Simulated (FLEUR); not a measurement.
# Collinear magnetic orders of Nd2O3 with FLEUR, part 3 of 3

A self-consistent run ends on one state, which hangs on the start. Several orders of Nd2O3 are started in FLEUR and their energies compared.

FLEUR MaX-R8.1; LDA (VWN) with U = 6 eV on Nd f; all-electron FLAPW, Dirac cores, scalar-relativistic bands.

So far. Step 3 (Start 2: antiferro +-): It lies 15.5 meV a seeded atom over the first start, and its largest moment is 3.04 μB against 3.04 μB. Step 4 (Another try): So wide a smearing fills both spins alike and melts the moments; a tenth of an eV or less is usual.

## Step 5: Ranking

Free energies are divided by the number of seeded atoms.

Orders:

| start | final state | typed order kept | energy over the lowest (meV a seeded atom) | largest sphere moment (μB) | net moment (μB a primitive cell) | mesh matched | CPU time (s) |
| --- | --- | --- | --- | --- | --- | --- | --- |
| ferro ++ | ferromagnetic, with opposed induced moments | yes | 0 | 3.042 | 6 | yes | 307.8 |
| antiferro +- | antiferromagnetic | yes | 15.53 | 3.037 | 0 | yes | 974.5 |

## Step 6: Spin–orbit coupling, moments along [001]

Spin–orbit coupling ties the spins to the lattice and lets orbital moments form.

A new self-consistent run of the start ferro ++, with the moments along z. Here n_mmp_mat seeds f states of whole m by Hund's three rules.

Contents of inp.xml:

```
<?xml version="1.0" encoding="UTF-8" standalone="no"?>
<fleurInput fleurInputVersion="0.39">
   <comment>
      Nd2O3
   </comment>
   <calculationSetup>
      <cutoffs Kmax="3.9" Gmax="11.7" GmaxXC="11.7" numbands="146"/>
      <scfLoop itmax="130" minDistance="0.0001" maxIterBroyd="15" imix="Anderson" alpha="0.05" precondParam="0.0" spinf="2.0" sdNocoIR="T"/>
      <coreElectrons ctail="T" frcor="F" kcrel="0" coretail_lmax="0"/>
      <xcFunctional name="vwn" relativisticCorrections="F"/>
      <magnetism jspins="2"/>
      <soc l_soc="T" theta="0.0" phi="0.0" spav="F"/>
      <expertModes spex="0" secvar="F"/>
      <geometryOptimization l_f="F" forcealpha="1.0" forcemix="BFGS" epsdisp="0.00001" epsforce="0.00001"/>
      <ldaU l_linMix="F" mixParam="0.05" spinf="1.0"/>
   </calculationSetup>
   <cell>
      <bzIntegration valenceElectrons="46.0" mode="hist" fermiSmearingEnergy="0.00183747">
         <kPointListSelection listName="default-1"/>
         <xi:include xmlns:xi="http://www.w3.org/2001/XInclude" href="kpts.xml"> </xi:include>
      </bzIntegration>
      <xi:include xmlns:xi="http://www.w3.org/2001/XInclude" href="sym.xml"> </xi:include>
      <bulkLattice scale="1.0">
         <bravaisMatrix>
            <row-1>    7.2700831528112309     0.0000000000566918     0.0000000000000000</row-1>
            <row-2>   -3.6350415764528590     6.2960766979349092     0.0000000000000000</row-2>
            <row-3>    0.0000000000000000     0.0000000000000000    11.3769363190159414</row-3>
         </bravaisMatrix>
      </bulkLattice>
   </cell>
   <atomSpecies>
      <species name="Neodymium 3.000" element="Nd" atomicNumber="60">
         <mtSphere radius="2.72" gridPoints="899" logIncrement="0.015"/>
         <atomicCutoffs lmax="10" lnonsphr="8"/>
         <electronConfig flipSpins="F">
            <coreConfig>(1s1/2) (2s1/2) (2p1/2) (2p3/2) (3s1/2) (3p1/2) (3p3/2) (4s1/2) (3d3/2) (3d5/2) (4p1/2) (4p3/2) (4d3/2) (4d5/2)</coreConfig>
            <valenceConfig>(5s1/2) (5p1/2) (5p3/2) (6s1/2) (4f5/2) (4f7/2)</valenceConfig>
            <stateOccupation state="(4f5/2)" spinUp="1.2142857142857" spinDown="0.5"/>
            <stateOccupation state="(4f7/2)" spinUp="2.2857142857143" spinDown="0.0"/>
         </electronConfig>
         <energyParameters s="6" p="6" d="5" f="4"/>
         <ldaU l="3" U="6.0" J="0.0" l_amf="F"/>
         <lo type="SCLO" l="0" n="5" eDeriv="0"/>
         <lo type="SCLO" l="1" n="5" eDeriv="0"/>
      </species>
      <species name="Oxygen (O)" element="O" atomicNumber="8">
         <mtSphere radius="1.54" gridPoints="509" logIncrement="0.021"/>
         <atomicCutoffs lmax="6" lnonsphr="4"/>
         <electronConfig flipSpins="F">
            <coreConfig>(1s1/2)</coreConfig>
            <valenceConfig>(2s1/2) (2p1/2) (2p3/2)</valenceConfig>
            <stateOccupation state="(2p1/2)" spinUp="0.666667" spinDown="0.666667"/>
            <stateOccupation state="(2p3/2)" spinUp="1.333333" spinDown="1.333333"/>
         </electronConfig>
         <energyParameters s="2" p="2" d="3" f="4"/>
      </species>
   </atomSpecies>
   <atomGroups>
      <atomGroup species="Neodymium 3.000">
         <relPos label="                   1">-1.000/3.000 1.000/3.000 -.2478600600</relPos>
         <relPos label="                   2">1.000/3.000 -1.000/3.000 .2478600600</relPos>
         <force calculate="T" relaxXYZ="TTT"/>
      </atomGroup>
      <atomGroup species="Oxygen (O)">
         <relPos label="                   3">-1.000/3.000 1.000/3.000 .3548371600</relPos>
         <relPos label="                   4">1.000/3.000 -1.000/3.000 -.3548371600</relPos>
         <force calculate="T" relaxXYZ="TTT"/>
      </atomGroup>
      <atomGroup species="Oxygen (O)">
         <relPos label="                   5">.0000000000 .0000000000 .0000000000</relPos>
         <force calculate="T" relaxXYZ="TTT"/>
      </atomGroup>
   </atomGroups>
   <output dos="F" band="F" slice="F">
      <bandDOS minEnergy="-.5*Htr" maxEnergy="0.5*Htr" sigma="0.015" storeEVData="T"/>
      <plotting iplot="0" polar="F">
         <plot TwoD="T" vec1="  1.0  0.0  0.0" vec2="  0.0  1.0  0.0" vec3="  0.0  0.0  1.0" zero="  0.0  0.0  0.0" file="plot"/>
      </plotting>
      <moessbauerParams electricFieldGradient="F" isomerShift="F" coreHyperfine="F" valenceHyperfine="F"/>
   </output>
</fleurInput>
```

Contents of crystal.txt:

```
Nd2O3
&input film=F cartesian=F /
3.84716232589  0.00000000003  0.00000000000
-1.92358116297  3.33174030669  0.00000000000
0.00000000000  0.00000000000  6.02041543000
1.8897261246
1.0 1.0 1.0

5
60 0.66666666667  0.33333333333  0.75213994000 : 3.000
60 0.33333333333  0.66666666667  0.24786006000 : 3.000
8 0.66666666667  0.33333333333  0.35483716000
8 0.33333333333  0.66666666667  0.64516284000
8 0.00000000000  0.00000000000  0.00000000000

&soc 0.0000000 0.0000000 /
&kpt div1=6 div2=6 div3=6 gamma=T /
```

Started as:

```console
$ OMP_NUM_THREADS=1 inpgen -f crystal.txt > inpgen.log  # inp.xml is then edited as shown
$ OMP_NUM_THREADS=1 mpirun -n 4 fleur_MPI > fleur.log
```

What it wrote:

```text
[banner, memory and clock lines left out]
Welcome to FLEUR        (www.flapw.de)
      MaX-Release 8.1          (www.max-centre.eu)

 ========== k-point set info ==========
 Selected k-point list: default-1
 k-point list type: mesh
 6 x 6 x 6
 Number of k points: 44

 [... set-up left out ...]
 Iteration:     1   Distance:      35.03552359 me/bohr^3
 Iteration:     2   Distance:      29.01592217 me/bohr^3
 Iteration:     3   Distance:      15.48538813 me/bohr^3
 Iteration:     4   Distance:      12.95899583 me/bohr^3
 Iteration:     5   Distance:       7.90762584 me/bohr^3
 Iteration:     6   Distance:       3.12904284 me/bohr^3
 Iteration:     7   Distance:       2.04282429 me/bohr^3
 Iteration:     8   Distance:       1.30144334 me/bohr^3
[... lines left out ...]
[... 110 iterations left out ...]
[... lines left out ...]
 Iteration:   125   Distance:       0.16682863 me/bohr^3
 Iteration:   126   Distance:       0.16933842 me/bohr^3
 Iteration:   127   Distance:       0.14650894 me/bohr^3
 Iteration:   128   Distance:       0.14646886 me/bohr^3
 Iteration:   129   Distance:       0.14995650 me/bohr^3
 Iteration:   130   Distance:       0.14121534 me/bohr^3

 ********************************************************************
 Run finished successfully
 Stop message:
   all done
 ********************************************************************

--- out.xml (last complete iteration) ---
<iteration numberForCurrentRun="  130" overallNumber="  130">
         [... left out ...]
         <bandgap value="3.3352257039" units="eV"/>
         <sumValenceSingleParticleEnergies value="-3.7580133559" units="Htr"/>
         <FermiEnergy value="0.2943278509" units="Htr"/>
         [... left out ...]
         <magneticMomentsInMTSpheres units="muBohr">
            <globalMagMoment atomType="1" vec="0.00000   0.00000   2.99798"/>
            <globalMagMoment atomType="2" vec="0.00000   0.00000  -0.02791"/>
            <globalMagMoment atomType="3" vec="0.00000   0.00000  -0.02678"/>
         </magneticMomentsInMTSpheres>
         <orbitalMomentsInMTSpheres units="muBohr">
            <globalMagMoment atomType="1" vec="0.00000   0.00000  -5.80905"/>
            <globalMagMoment atomType="2" vec="0.00000   0.00000   0.00526"/>
            <globalMagMoment atomType="3" vec="0.00000   0.00000   0.00988"/>
         </orbitalMomentsInMTSpheres>
         [... left out ...]
         <totalEnergy value="   -19471.1539271656" units="Htr">
            <sumOfEigenvalues value="   -11973.0145739016">
               <coreElectrons value="-11969.2565605457"/>
               <valenceElectrons value="-3.7580133559"/>
            </sumOfEigenvalues>
         [... left out ...]
            <freeEnergy value="-19471.1539271656"/>
            <extrapolationTo0K value="-19471.1539271656"/>
         </totalEnergy>
         [... left out ...]
         <ldaUDensityMatrixConvergence>
            <distance spin="1" distance="0.014080"/>
            <distance spin="2" distance="0.000246"/>
         </ldaUDensityMatrixConvergence>
         <densityConvergence units="me/bohr^3">
            <chargeDensity spin="1" distance="0.1166885332"/>
            <chargeDensity spin="2" distance="0.0452033122"/>
            <overallChargeDensity distance="0.1412153435"/>
            <spinDensity distance="0.1066645827"/>
         </densityConvergence>
      </iteration>
```

It took 17 min on 4 MPI ranks of Intel Xeon Platinum 8559C (Emerald Rapids), shared host; peak memory 0.64 GiB.

The run stopped without converging, so none of its numbers is a property of the system.

After 130 cycles the density distance stands at 0.14 me/bohr³, above the threshold of 0.0001.

## Step 7: Summary of results

```
lowest state found       : ferromagnetic (typed ferro ++)
largest site spin moment : 3.04 μB
next finished state      : antiferromagnetic, 15.5 meV a seeded atom higher
```

What this shows: The lowest state found is ferromagnetic, reached from the start ferro ++, with moments up to 3.04 μB. The next finished state costs 16 meV a seeded atom. The self-consistent run with spin–orbit coupling gave no result. Only 2 starts were tried; other patterns of signs, canted and longer-period orders were not. Open f shells have many stationary orbital fillings, so the state need not be the lowest, and spin-only moments miss the orbital part.

[Logs and program files are shortened in this print: banners, set-up blocks, solver, clock and traceback lines can be left out without a mark of their own.]

[Logs are printed without paths, hosts, clocks, repeated set-up lines and the standing remarks that a program may print on its own settings, such as how far it seeks lower states.]

[Hosts, paths, dates, database ids (printed as entryN), source tags and the programs' standing remarks are cut or masked in the printed files.]

[Where a cell is said to come from a database of computed structures, the database is the Materials Project.]
